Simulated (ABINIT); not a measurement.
# MgI2: electron–phonon self-energy of the band edges in ABINIT, part 2 of 3

Wanted: Fan–Migdal and Debye–Waller terms at the band edges of MgI2, and their convergence with the wavevector mesh.

ABINIT 10.8.3; DFT LDA, scalar-relativistic, plane waves, PseudoDojo norm-conserving pseudopotentials.

So far. Step 4 (Linear response on the coarse mesh): The principal values of the ε∞ are 4.36, 4.87 and 4.87. Step 7 (The electron–phonon self-energy, k-mesh 6×6×4, fine …): On the mass shell the zero-point shift moves by +120 meV from the mesh before. The band edge has moved to another point of the mesh, so part of the change comes from another state. The relaxed cell has a = 4.080, c = 6.685 Å (conventional setting).

The database entry behind the starting cell has ideal inner coordinates that were not refined, so it need not match the best structure at ambient conditions.

**8. The electron–phonon self-energy, k-mesh 9×9×6, fine mesh 9×9×6**

A denser mesh for the sum, with the potentials interpolated from the coarse one.

The input, eph_q9.abi:

```
# electron-phonon self-energy
optdriver 7
eph_task 4
getddb_filepath "merged_DDB"
getdvdb_filepath "merged_DVDB"
getwfk_filepath "nscf9_22o_WFK"
getpot_filepath "gso_POT"
ddb_ngqpt 3 3 2
eph_ngqpt_fine 9 9 6
eph_stern 1
eph_intmeth 1
zcut 0.01 eV
tmesh 0.0 100.0 9
gw_qprange 0
symsigma 1
eph_frohl_ntheta 12
nfreqsp 241
freqspmax 2.4 eV
prtphdos 0
mixprec 1
boxcutmin 1.1
tolwfr 1.0d-14

# basis, mesh and filling
ecut 42.0
ngkpt 9 9 6
nshiftk 1
shiftk 0.0 0.0 0.0
istwfk *1
occopt 1
nband 22
nstep 100
diemac 9.0
prtebands 0
prtgsr 0

# cell and atoms
acell 7.710475035 7.710475035 12.63342359
rprim 
    1.0 0.0 0.0
    -0.5 0.8660254038 0.0
    0.0 0.0 1.0
ntypat 2
znucl 12 53
natom 3
typat 1 2 2
xred 
    0.0 0.0 0.0
    0.3333333333 0.6666666667 0.2478849485
    0.6666666667 0.3333333333 0.7521150515
pp_dirpath "./pseudo"
pseudos "Mg.upf, I.upf"
```

Started as:

```
$ OMP_NUM_THREADS=1 mpirun -n 4 abinit eph_q9.abi > eph_q9.log
```

Numbers of over 12 decimals in the logs are rounded to 6 here.

What it wrote:

```text
- input  file    -> eph_q9.abi
- output file    -> eph_q9.abo
- root for input  files -> eph_q9i
- root for output files -> eph_q9o

 Symmetries : space group P-3 m 1 (#164); Bravais hP (primitive hexag.)
================================================================================
 Values of the parameters that define the memory need of the present run
     intxc =       0    ionmov =       0      iscf =       7    lmnmax =       6
     lnmax =       6     mgfft =      45  mpssoang =       3    mqgrid =    3686
[...]
tmesh      0.00000000E+00  1.00000000E+02  9.00000000E+00
            typat      1  2  2
           xangst      0.0000000000E+00  0.0000000000E+00  0.0000000000E+00
[...]
xcart      0.0000000000E+00  0.0000000000E+00  0.0000000000E+00
[...]
xred      0.0000000000E+00  0.0000000000E+00  0.0000000000E+00
                       3.3333333333E-01  6.6666666667E-01  2.4788494850E-01
                       6.6666666667E-01  3.3333333333E-01  7.5211505150E-01
             zcut      3.67493222E-04 Hartree
            znucl       12.00000   53.00000

================================================================================
```

Elapsed: 96 s, on 4 MPI ranks of Arm Neoverse V2, shared host; peak memory 0.21 GiB.

Bands 1 to 12 are filled; E_QP and Z are left blank where the level sits near a pole and the linearised equation fails. Self energy, by row:

| T (K) | k1 | k2 | k3 | band | E_KS (eV) | E_QP (eV) | E_QP - E_KS (eV) | Re Sigma(E_KS) (eV) | Im Sigma(E_KS) (eV) | Z | Fan-Migdal (eV) | Debye-Waller (eV) |
| --- | --- | --- | --- | --- | --- | --- | --- | --- | --- | --- | --- | --- |
| 0 | 0 | 0 | 0 | 12 | 1.951 | 2.018 | 0.067 | 0.082 | -0.002 | 0.828 | -0.167 | 0.249 |
| 0 | 0 | 0 | 0 | 13 | 5.515 | 5.454 | -0.06 | -0.068 | -0.002 | 0.894 | -0.005 | -0.063 |
| 300 | 0 | 0 | 0 | 12 | 1.951 | 2.038 | 0.087 | 0.167 | -0.012 | 0.519 | -1.661 | 1.828 |
| 300 | 0 | 0 | 0 | 13 | 5.515 | 5.405 | -0.11 | -0.164 | -0.008 | 0.668 | -0.301 | 0.136 |
| 600 | 0 | 0 | 0 | 12 | 1.951 | - | - | 0.294 | -0.028 | - | -3.332 | 3.626 |
| 600 | 0 | 0 | 0 | 13 | 5.515 | 5.369 | -0.146 | -0.285 | -0.016 | 0.511 | -0.583 | 0.297 |
| 0 | -0.4444 | 0 | 0.3333 | 12 | 1.209 | - | - | 0.058 | -0.041 | - | -0.074 | 0.132 |
| 0 | -0.4444 | 0 | 0.3333 | 13 | 5.252 | 5.197 | -0.055 | -0.06 | -0.003 | 0.915 | 0.138 | -0.198 |
| 300 | -0.4444 | 0 | 0.3333 | 12 | 1.209 | - | - | 0.112 | -0.141 | - | -0.965 | 1.077 |
| 300 | -0.4444 | 0 | 0.3333 | 13 | 5.252 | 5.174 | -0.077 | -0.095 | -0.013 | 0.813 | 0.752 | -0.847 |
| 600 | -0.4444 | 0 | 0.3333 | 12 | 1.209 | - | - | 0.177 | -0.278 | - | -1.965 | 2.142 |
| 600 | -0.4444 | 0 | 0.3333 | 13 | 5.252 | 5.153 | -0.099 | -0.144 | -0.026 | 0.688 | 1.509 | -1.652 |

Non-adiabatic Allen-Heine-Cardona theory, fixed cell. Shift of the fundamental gap, on the mass shell against temperature:

| temperature (K) | shift of the fundamental gap, on the mass shell (meV) |
| --- | --- |
| 0 | -142 |
| 100 | -161 |
| 200 | -207 |
| 300 | -262 |
| 400 | -320 |
| 500 | -378 |
| 600 | -438 |
| 700 | -497 |
| 800 | -557 |

On the mass shell the zero-point shift moves by +35 meV from the mesh before. The band edge has moved to another point of the mesh, so part of the change comes from another state.

**9. The electron–phonon self-energy, k-mesh 12×12×8, fine mesh 12×12×8**

A denser mesh for the sum, with the potentials interpolated from the coarse one.

eph_q12.abi, as its differences from eph_q9.abi of step 8:

```diff
@@ -5,6 +5,6 @@
 getdvdb_filepath "merged_DVDB"
-getwfk_filepath "nscf9_22o_WFK"
+getwfk_filepath "nscf12_22o_WFK"
 getpot_filepath "gso_POT"
 ddb_ngqpt 3 3 2
-eph_ngqpt_fine 9 9 6
+eph_ngqpt_fine 12 12 8
 eph_stern 1
@@ -25,3 +25,3 @@
 ecut 42.0
-ngkpt 9 9 6
+ngkpt 12 12 8
 nshiftk 1
```

Started as:

```
$ OMP_NUM_THREADS=1 mpirun -n 4 abinit eph_q12.abi > eph_q12.log
```

What it wrote:

```text
- input  file    -> eph_q12.abi
- output file    -> eph_q12.abo
- root for input  files -> eph_q12i
- root for output files -> eph_q12o

 Symmetries : space group P-3 m 1 (#164); Bravais hP (primitive hexag.)
================================================================================
 Values of the parameters that define the memory need of the present run
     intxc =       0    ionmov =       0      iscf =       7    lmnmax =       6
     lnmax =       6     mgfft =      45  mpssoang =       3    mqgrid =    3686
[...]
tmesh      0.00000000E+00  1.00000000E+02  9.00000000E+00
            typat      1  2  2
           xangst      0.0000000000E+00  0.0000000000E+00  0.0000000000E+00
[...]
xcart      0.0000000000E+00  0.0000000000E+00  0.0000000000E+00
[...]
xred      0.0000000000E+00  0.0000000000E+00  0.0000000000E+00
                       3.3333333333E-01  6.6666666667E-01  2.4788494850E-01
                       6.6666666667E-01  3.3333333333E-01  7.5211505150E-01
             zcut      3.67493222E-04 Hartree
            znucl       12.00000   53.00000

================================================================================
```

Run time: 3.6 min. Hardware: 4 MPI ranks; peak memory 0.31 GiB.

Bands 1 to 12 are filled; E_QP and Z are left blank where the level sits near a pole and the linearised equation fails. Self energy, by row:

| T (K) | k1 | k2 | k3 | band | E_KS (eV) | E_QP (eV) | E_QP - E_KS (eV) | Re Sigma(E_KS) (eV) | Im Sigma(E_KS) (eV) | Z | Fan-Migdal (eV) | Debye-Waller (eV) |
| --- | --- | --- | --- | --- | --- | --- | --- | --- | --- | --- | --- | --- |
| 0 | 0 | 0 | 0 | 12 | 1.951 | 2.01 | 0.059 | 0.076 | -0.003 | 0.775 | -0.174 | 0.25 |
| 0 | 0 | 0 | 0 | 13 | 5.515 | 5.461 | -0.053 | -0.059 | -0.006 | 0.908 | 0.004 | -0.063 |
| 300 | 0 | 0 | 0 | 12 | 1.951 | - | - | 0.149 | -0.036 | - | -1.769 | 1.918 |
| 300 | 0 | 0 | 0 | 13 | 5.515 | 5.412 | -0.103 | -0.155 | -0.02 | 0.662 | -0.302 | 0.147 |
| 600 | 0 | 0 | 0 | 12 | 1.951 | - | - | 0.25 | -0.096 | - | -3.554 | 3.804 |
| 600 | 0 | 0 | 0 | 13 | 5.515 | - | - | -0.276 | -0.038 | - | -0.594 | 0.318 |
| 0 | 0.5 | 0 | 0.375 | 12 | 1.154 | - | - | 0.031 | -0.049 | - | -0.091 | 0.122 |
| 0 | 0.5 | 0 | 0.375 | 13 | 5.284 | 5.29 | 0.005 | 0.006 | -0.003 | 0.807 | 0.177 | -0.171 |
| 300 | 0.5 | 0 | 0.375 | 12 | 1.154 | - | - | 0.055 | -0.156 | - | -0.998 | 1.052 |
| 300 | 0.5 | 0 | 0.375 | 13 | 5.284 | 5.194 | -0.091 | -0.102 | -0.025 | 0.886 | 0.629 | -0.731 |
| 600 | 0.5 | 0 | 0.375 | 12 | 1.154 | - | - | 0.075 | -0.298 | - | -2.02 | 2.095 |
| 600 | 0.5 | 0 | 0.375 | 13 | 5.284 | 5.123 | -0.161 | -0.164 | -0.056 | 0.986 | 1.263 | -1.427 |

Non-adiabatic Allen-Heine-Cardona theory, fixed cell. The shift of the fundamental gap, on the mass shell by temperature:

| temperature (K) | shift of the fundamental gap, on the mass shell (meV) |
| --- | --- |
| 0 | -70 |
| 100 | -154 |
| 200 | -200 |
| 300 | -251 |
| 400 | -305 |
| 500 | -359 |
| 600 | -414 |
| 700 | -469 |
| 800 | -525 |

On the mass shell the zero-point shift moves by +72 meV from the mesh before. The band edge has moved to another point of the mesh, so part of the change comes from another state.

**10. Bands for the sum, k-mesh 18×18×12**

The geometry of step 5 again, with the k-mesh changed.

The input, nscf18_22.abi:

```
# bands on the mesh of the sum
iscf -2
getden_filepath "gso_DEN"
tolwfr 1.0d-16
nbdbuf 4
prtwf 1

# basis, mesh and filling
ecut 42.0
ngkpt 18 18 12
nshiftk 1
shiftk 0.0 0.0 0.0
istwfk *1
occopt 1
nband 26
nstep 100
diemac 9.0
prtebands 0
prtgsr 0

# cell and atoms
acell 7.710475035 7.710475035 12.63342359
rprim 
    1.0 0.0 0.0
    -0.5 0.8660254038 0.0
    0.0 0.0 1.0
ntypat 2
znucl 12 53
natom 3
typat 1 2 2
xred 
    0.0 0.0 0.0
    0.3333333333 0.6666666667 0.2478849485
    0.6666666667 0.3333333333 0.7521150515
pp_dirpath "./pseudo"
pseudos "Mg.upf, I.upf"
```

The mesh is denser.

Started as:

```
$ OMP_NUM_THREADS=1 mpirun -n 4 abinit nscf18_22.abi > nscf18_22.log
```

What it wrote:

```text
- input  file    -> nscf18_22.abi
- output file    -> nscf18_22.abo
- root for input  files -> nscf18_22i
- root for output files -> nscf18_22o

 Symmetries : space group P-3 m 1 (#164); Bravais hP (primitive hexag.)
================================================================================
 Values of the parameters that define the memory need of the present run
     intxc =       0    ionmov =       0      iscf =      -2    lmnmax =       6
     lnmax =       6     mgfft =      75  mpssoang =       3    mqgrid =    3686
[...]
[...]
                       outvars : Printing only first  50 k-points.
           xangst      0.0000000000E+00  0.0000000000E+00  0.0000000000E+00
[...]
xcart      0.0000000000E+00  0.0000000000E+00  0.0000000000E+00
[...]
xred      0.0000000000E+00  0.0000000000E+00  0.0000000000E+00
                       3.3333333333E-01  6.6666666667E-01  2.4788494850E-01
                       6.6666666667E-01  3.3333333333E-01  7.5211505150E-01
            znucl       12.00000   53.00000

================================================================================
```

Wall time 6.8 min (4 MPI ranks); peak memory 0.41 GiB; 27 min of CPU time.

Numbers from this step:

```
gap on the mesh of this run : 3.301 eV
```

Against step 5 (now k-mesh 18×18×12), the gap on the mesh of this run goes from 3.56 eV to 3.30 eV.

**11. The electron–phonon self-energy, k-mesh 18×18×12, fine mesh 18×18×12**

A denser mesh for the sum, with the potentials interpolated from the coarse one.

eph_q18.abi, as its differences from eph_q12.abi of step 9:

```diff
@@ -5,6 +5,6 @@
 getdvdb_filepath "merged_DVDB"
-getwfk_filepath "nscf12_22o_WFK"
+getwfk_filepath "nscf18_22o_WFK"
 getpot_filepath "gso_POT"
 ddb_ngqpt 3 3 2
-eph_ngqpt_fine 12 12 8
+eph_ngqpt_fine 18 18 12
 eph_stern 1
@@ -25,3 +25,3 @@
 ecut 42.0
-ngkpt 12 12 8
+ngkpt 18 18 12
 nshiftk 1
```

Started as:

```
$ OMP_NUM_THREADS=1 mpirun -n 4 abinit eph_q18.abi > eph_q18.log
```

What it wrote:

```text
- input  file    -> eph_q18.abi
- output file    -> eph_q18.abo
- root for input  files -> eph_q18i
- root for output files -> eph_q18o

 Symmetries : space group P-3 m 1 (#164); Bravais hP (primitive hexag.)
================================================================================
 Values of the parameters that define the memory need of the present run
     intxc =       0    ionmov =       0      iscf =       7    lmnmax =       6
     lnmax =       6     mgfft =      45  mpssoang =       3    mqgrid =    3686
[...]
tmesh      0.00000000E+00  1.00000000E+02  9.00000000E+00
            typat      1  2  2
           xangst      0.0000000000E+00  0.0000000000E+00  0.0000000000E+00
[...]
xcart      0.0000000000E+00  0.0000000000E+00  0.0000000000E+00
[...]
xred      0.0000000000E+00  0.0000000000E+00  0.0000000000E+00
                       3.3333333333E-01  6.6666666667E-01  2.4788494850E-01
                       6.6666666667E-01  3.3333333333E-01  7.5211505150E-01
             zcut      3.67493222E-04 Hartree
            znucl       12.00000   53.00000

================================================================================
```

Wall time 11 min (4 MPI ranks); peak memory 0.7 GiB.

Bands 1 to 12 are filled; E_QP and Z are left blank where the level sits near a pole and the linearised equation fails. Self energy, by row:

| T (K) | k1 | k2 | k3 | band | E_KS (eV) | E_QP (eV) | E_QP - E_KS (eV) | Re Sigma(E_KS) (eV) | Im Sigma(E_KS) (eV) | Z | Fan-Migdal (eV) | Debye-Waller (eV) |
| --- | --- | --- | --- | --- | --- | --- | --- | --- | --- | --- | --- | --- |
| 0 | 0 | 0 | 0 | 12 | 1.951 | 2.002 | 0.052 | 0.072 | -0.004 | 0.715 | -0.179 | 0.251 |
| 0 | 0 | 0 | 0 | 13 | 5.515 | 5.468 | -0.047 | -0.051 | -0.003 | 0.929 | 0.011 | -0.063 |
| 300 | 0 | 0 | 0 | 12 | 1.951 | - | - | 0.153 | -0.019 | - | -1.861 | 2.014 |
| 300 | 0 | 0 | 0 | 13 | 5.515 | 5.403 | -0.112 | -0.151 | -0.014 | 0.744 | -0.309 | 0.158 |
| 600 | 0 | 0 | 0 | 12 | 1.951 | - | - | 0.27 | -0.046 | - | -3.726 | 3.996 |
| 600 | 0 | 0 | 0 | 13 | 5.515 | 5.351 | -0.164 | -0.278 | -0.029 | 0.59 | -0.618 | 0.34 |
| 0 | -0.4444 | 0 | 0.3333 | 12 | 1.209 | 1.22 | 0.011 | 0.014 | -0.05 | 0.802 | -0.119 | 0.133 |
| 0 | -0.4444 | 0 | 0.3333 | 13 | 5.252 | 5.213 | -0.039 | -0.045 | -0.002 | 0.861 | 0.153 | -0.199 |
| 300 | -0.4444 | 0 | 0.3333 | 12 | 1.209 | 1.23 | 0.021 | 0.036 | -0.138 | 0.581 | -1.103 | 1.139 |
| 300 | -0.4444 | 0 | 0.3333 | 13 | 5.252 | 5.19 | -0.061 | -0.092 | -0.012 | 0.667 | 0.808 | -0.9 |
| 600 | -0.4444 | 0 | 0.3333 | 12 | 1.209 | - | - | 0.057 | -0.264 | - | -2.21 | 2.267 |
| 600 | -0.4444 | 0 | 0.3333 | 13 | 5.252 | 5.172 | -0.08 | -0.157 | -0.027 | 0.505 | 1.601 | -1.759 |

Non-adiabatic Allen-Heine-Cardona theory, fixed cell. Shift of the fundamental gap, on the mass shell against temperature:

| temperature (K) | shift of the fundamental gap, on the mass shell (meV) |
| --- | --- |
| 0 | -117 |
| 100 | -139 |
| 200 | -187 |
| 300 | -245 |
| 400 | -304 |
| 500 | -365 |
| 600 | -427 |
| 700 | -489 |
| 800 | -551 |

On the mass shell the zero-point shift moves by -47 meV from the mesh before. The band edge has moved to another point of the mesh, so part of the change comes from another state.

**12. Self-energy on 18×18×12, no Fröhlich term, k-mesh 18×18×12, fine mesh 18×18×12**

eph_q18-nofrohl.abi, as its differences from eph_q18.abi of step 11:

```diff
@@ -15,3 +15,3 @@
 symsigma 1
-eph_frohl_ntheta 12
+eph_frohl_ntheta 0
 nfreqsp 241
```

Started as:

```
$ OMP_NUM_THREADS=1 mpirun -n 4 abinit eph_q18-nofrohl.abi > eph_q18-nofrohl.log
```

What it wrote:

```text
- input  file    -> eph_q18-nofrohl.abi
- output file    -> eph_q18-nofrohl.abo
- root for input  files -> eph_q18-nofrohli
- root for output files -> eph_q18-nofrohlo

 Symmetries : space group P-3 m 1 (#164); Bravais hP (primitive hexag.)
================================================================================
 Values of the parameters that define the memory need of the present run
     intxc =       0    ionmov =       0      iscf =       7    lmnmax =       6
     lnmax =       6     mgfft =      45  mpssoang =       3    mqgrid =    3686
[...]
tmesh      0.00000000E+00  1.00000000E+02  9.00000000E+00
            typat      1  2  2
           xangst      0.0000000000E+00  0.0000000000E+00  0.0000000000E+00
[...]
xcart      0.0000000000E+00  0.0000000000E+00  0.0000000000E+00
[...]
xred      0.0000000000E+00  0.0000000000E+00  0.0000000000E+00
                       3.3333333333E-01  6.6666666667E-01  2.4788494850E-01
                       6.6666666667E-01  3.3333333333E-01  7.5211505150E-01
             zcut      3.67493222E-04 Hartree
            znucl       12.00000   53.00000

================================================================================
```

Elapsed: 11 min, on 4 MPI ranks; peak memory 0.7 GiB.

Numbers from this step:

| Quantity | Value |
| --- | --- |
| zero-point shift, linearised | -59 meV |
| zero-point shift on the mass shell | -77 meV |
| valence shift | 52 meV, on the mass shell, 0 K |
| conduction shift | -25 meV, on the mass shell, 0 K |
| gap shift at 300 K | -204 meV |

(Continued in part 3 of 3.)

[Launcher and loader lines and one remark on files are left out of these logs.]

[Logs are printed without paths, hosts, clocks, repeated set-up lines and the standing remarks that a program may print on its own settings, such as how far it seeks lower states.]

[Hosts, paths, dates, database ids (printed as entryN), source tags and the programs' standing remarks are cut or masked in the printed files.]
